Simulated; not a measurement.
# B_i (6-fold void) (+3) in a 54-atom cell of BP (F-43m), part 2 of 2

How does the lattice of BP (F-43m) respond to B_i (6-fold void) at charge +3, and which states lie at the filling edge? The model is a cell of 54 host atoms with 1 B put in.

Plane-wave PAW DFT, r2SCAN; relaxation and single points of a defect supercell at fixed charge in a uniform background.

So far: Starting point; Geometry, r2SCAN.

### Step 3. Single point

Level of this step: plane-wave PAW DFT, r2SCAN; single point of a charged defect supercell on the structure relaxed with r2SCAN; PAW set soft_1.

This run also reports how far each state near the gap is spread.

Contents of qp3.point/input.yaml:

```yaml
crystal:
  checkpoint: "../qp3.relax.run"
  host: checkpoint
total_charge: 3
basis:
  ecutwfc: 500
  xc_grid: 2
hamiltonian:
  xc: r2scan
  pseudopotentials: { kind: paw, paw: { folder: soft_1 } }
kpoints:
  mp_grid: { grid: [2, 2, 2], shift: [0.5, 0.5, 0.5] }
scf:
  occupations: { method: fixed }
  max_iter: 80
output:
  forces: true
  eigenvalues: true
  charged_corrections:
    epsilon: 9.31
    static_epsilon: 9.42
    defect_position: [0.791667, 0.125, 0.291667]
  eigenstates: { localisation: true }
  populations: true
checkpoint:
  read: "../qp3.relax.run"
  write: "../qp3.point.run"
  compress: false
  write_wavefunctions: false
  write_every: 100000
```

On the command line:

```console
> dft run input.yaml --threads 4 --pin off --max-ram 7536MiB --backend cpu --events-out ev --progress --plain --runs-dir out
```

Numbers of over 12 decimals in the logs are rounded to 6 here.

The log of the run:

```text
[...]
crystal.checkpoint: the structure is that of <dir>, a `relax` run, at its step 7: its result, under r2scan at a charge of 3 e; 55 atoms read, 0 with a starting moment; crystal.structure_sha256 for this input is
[...]
Crystal: 55 atoms, lattice volume = 630.129 Å³
Basis set: ecut = 500 eV, 16049 PW (Γ), exchange–correlation on 144×144×144 points (8 copies of the dense FFT grid, shifted against one another)
Bands: 163, of which v1, the nominal top of the filled ones, is band 108 counted from 1 (107 counted from 0)
Symmetry: 1 space group operations
[...]
k-points: 4 of 8 (time reversal used)
[...]
SCF iter   1: F=—  HF=-24930.102400 eV  |F-HF|=—  |Δ(HF+E_count)|=         —  Δρ=1.02e-6  dr2=5.66e-9  dr2_τ=1.26e-10  ethr=8.31e-12  ⟨swp⟩=3.0  Hψ=1519  notcnv=0
[...]
SCF iter   2: F=-24930.102400 eV  HF=-24930.102400 eV  |F-HF|=1.28e-9  |Δ(HF+E_count)|=   2.00e-9  Δρ=6.44e-7  dr2=2.31e-9  dr2_τ=4.45e-11  ethr=2.62e-12  ⟨swp⟩=2.0  Hψ=1100  notcnv=0
SCF 1 converged in 2 iterations: F = -24930.102400 eV  dr2 = 2.31e-9
[...]
SCF converged after 2 iterations
Free energy (F): -24930.102400 eV
[...]
Internal energy: -24930.102400 eV  (E = F + TS)
E sigma→0 (E₀):  -24930.102400 eV
Fermi energy:    9.112869 eV
[...]
--- Forces (eV/Å), atoms counted from 1 ---
  atom   1  B      0.00149156    -0.00115913     0.00067932
  atom   2  P      0.00369099    -0.00363715    -0.00065589
  atom   3  B     -0.00175414    -0.00353577    -0.00026568
  [... 16 atoms left out ...]
  atom  20  P     -0.00302497    -0.00039576    -0.00201262
  [... 13 atoms left out ...]
  atom  34  P      0.00170889     0.00344545    -0.00300598
  [... 3 atoms left out ...]
  atom  38  P      0.00222528     0.00259827     0.00079665
  atom  39  B      0.00005799     0.00030653     0.00385006
  [... 2 atoms left out ...]
  atom  42  P     -0.00042266    -0.00227902     0.00072939
  [... 2 atoms left out ...]
  atom  45  B     -0.00230362     0.00088763     0.00252828
  [... 4 atoms left out ...]
  atom  50  P      0.00146735     0.00131426    -0.00351682
  [... 1 atom left out ...]
  atom  52  P      0.00293467     0.00444180    -0.00629548
  [... 2 atoms left out ...]
  atom  55  B      0.00602891    -0.00073118     0.00235154
  max |Σ_I F_I| component: 2.55e-3 eV/Å
--- Charged-cell corrections in eV (Makov–Payne, q = +3.000 e, ε = 9.310 of the electrons, 9.420 with the ions) ---
[...]
E_corr1          = +2.344829  (monopole, q²α_M/2εL)
  F Makov-Payne    = n/a  (the rows are of the electrons' constant alone; dft place-levels tells what screens the charge)
[...]
--- Band table (eV) ---
[...]
[... further k-points left out ...]
--- Löwdin populations: 55 sites ---
  site symbol       q [e]
     0      B      3.6191
     1      P      4.2506
     2      B      3.5160
  [... 16 atoms left out ...]
    19      P      4.1174
  [... 13 atoms left out ...]
    33      P      4.2275
  [... 3 atoms left out ...]
    37      P      4.1169
    38      B      3.5218
  [... 2 atoms left out ...]
    41      P      4.2535
  [... 2 atoms left out ...]
    44      B      3.5165
  [... 4 atoms left out ...]
    49      P      4.1169
  [... 1 atom left out ...]
    51      P      4.2245
  [... 2 atoms left out ...]
    54      B      2.9101
  spilling = 0.008514 (of n_electrons = 216.000000)
```

Wall time 22 s (4 threads of Intel Xeon Platinum 8259CL at 2.50GHz (Skylake/Cascade Lake), shared host); peak memory 2.6 GiB; 82 s of CPU time.

From eigenstates.tsv, first k-point; energies on the run's zero. The participation number counts the atoms that a state is spread over, of 55; bands count from 0.

```csv
spin,band,energy (eV),occupation,participation,largest share on,share
both,102,7.859,2.00,45.3,P16,0.03
both,103,8.131,2.00,51.2,P10,0.03
both,104,8.149,2.00,50.3,B35,0.03
both,105,8.337,2.00,50.8,B31,0.03
both,106,8.886,2.00,27.2,B55,0.15
both,107,9.113,2.00,51.4,B13,0.03
both,108,9.344,0.00,28.3,B55,0.13
both,109,10.170,0.00,15.7,B55,0.19
both,110,10.759,0.00,27.8,P50,0.08
both,111,10.865,0.00,33.5,P38,0.10
both,112,11.345,0.00,50.7,B33,0.03
```

Under r2SCAN at the first k-point of a 2×2×2 shifted mesh, the highest filled state is spread over 51 of 55 atoms, and the lowest empty one, 0.23 eV above it, is spread over 28 of 55 atoms.

Valence electrons by atom (Löwdin), nearest atoms first, with the excess over far atoms of the same element, which can also hold differences between inequivalent host sites (the log counts sites from 0):

```csv
atom,distance from the centre (Å),electrons,excess
B55,0.37,2.910,-0.692
B3,1.83,3.516,-0.086
B45,1.84,3.516,-0.086
B39,1.84,3.522,-0.081
P50,1.98,4.117,-0.132
P20,1.99,4.117,-0.132
P38,1.99,4.117,-0.132
P42,2.97,4.254,0.004
```

From the caveats of place-levels on the r2SCAN run of this state at a 2×2×2 shifted mesh, each cut to its opening words:

- charge +3: it parts from the run at its places by a charge that spreads by about 1.7 Å along one vector (1.4 Å or more is wide), by its potential at epsilon 9.31, taken [...]
- charge +3: a band-filling correction moves a carrier to the host's band edge, which changes its energy by -1.161 eV
- charge +3: its alignment with the host at atomic sites is doubtful: the mean over the far sites moves by -0.1352 eV from their farther parts to their nearer, more than [...]
- charge +3: its displacements don't fall off away from the defect: farther atoms stand 0.011 Å off the host's places

### Step 4. Outcome

```yaml
charge: +3
total_moment: none, the run has no spin polarisation
energy_gained_in_the_first_finished_relaxation_of_this_state_as_set_up: 2.53 eV, from the start as set up
largest_displacement_from_the_places_given_at_the_start: 0.37 Å
neighbours_of_b55: B 1.80, B 1.80, B 1.82, P 2.09, P 2.10, P 2.10 Å
highest_filled_state_at_the_first_k_point: spread over 51 of 55 atoms
lowest_empty_state_at_the_first_k_point: 0.23 eV above it, spread over 28 of 55 atoms
```

What this shows: At charge +3 the cell relaxes by 2.53 eV from its start (a figure that depends in part on that start) in its first finished relaxation; after the last one (r2SCAN) atoms stand up to 0.37 Å from the places given at the start; at the first k-point the highest filled state is spread over 51 of 55 atoms and the lowest empty one lies 0.23 eV above it. place-levels (r2SCAN) holds charge +3 at 0 μB (lowest) and 2 μB (0.15 eV over the lowest), and puts (+3/+2) at 0.00 eV (with band filling) (no change of the lowest state) above the valence top, with a gap of 1.41 eV. The energy fell by 2.531 eV from the randomly displaced start; against the sites as typed, B55 ends farthest off, by 0.37 Å, once the mean shift is taken out. Against a neutral run at the same places, place-levels reads the difference in charge as wide (1.72 Å where it is widest against the cell, wide from 1.36 Å); the carrier so read can be that of either run. Under r2SCAN at a 2×2×2 shifted mesh, the place-levels run that reads this state adds a band-filling term of -1.16 eV, which it does where it finds carriers beyond a band edge of the host. Keep in mind: r2SCAN makes the gap too small and tends to spread out bound carriers.

[Logs are printed without paths, hosts, clocks, repeated set-up lines and the standing remarks that a program may print on its own settings, such as how far it seeks lower states.]

[Hosts, paths, dates, database ids (printed as entryN), source tags and the programs' standing remarks are cut or masked in the printed files.]

[A defect's name tells the site on which it was built; relaxed atoms can leave that site.]

[For some hosts the program warned that the k-mesh of the response run may be too coarse for force constants and the static dielectric constant; such warnings are not shown here.]
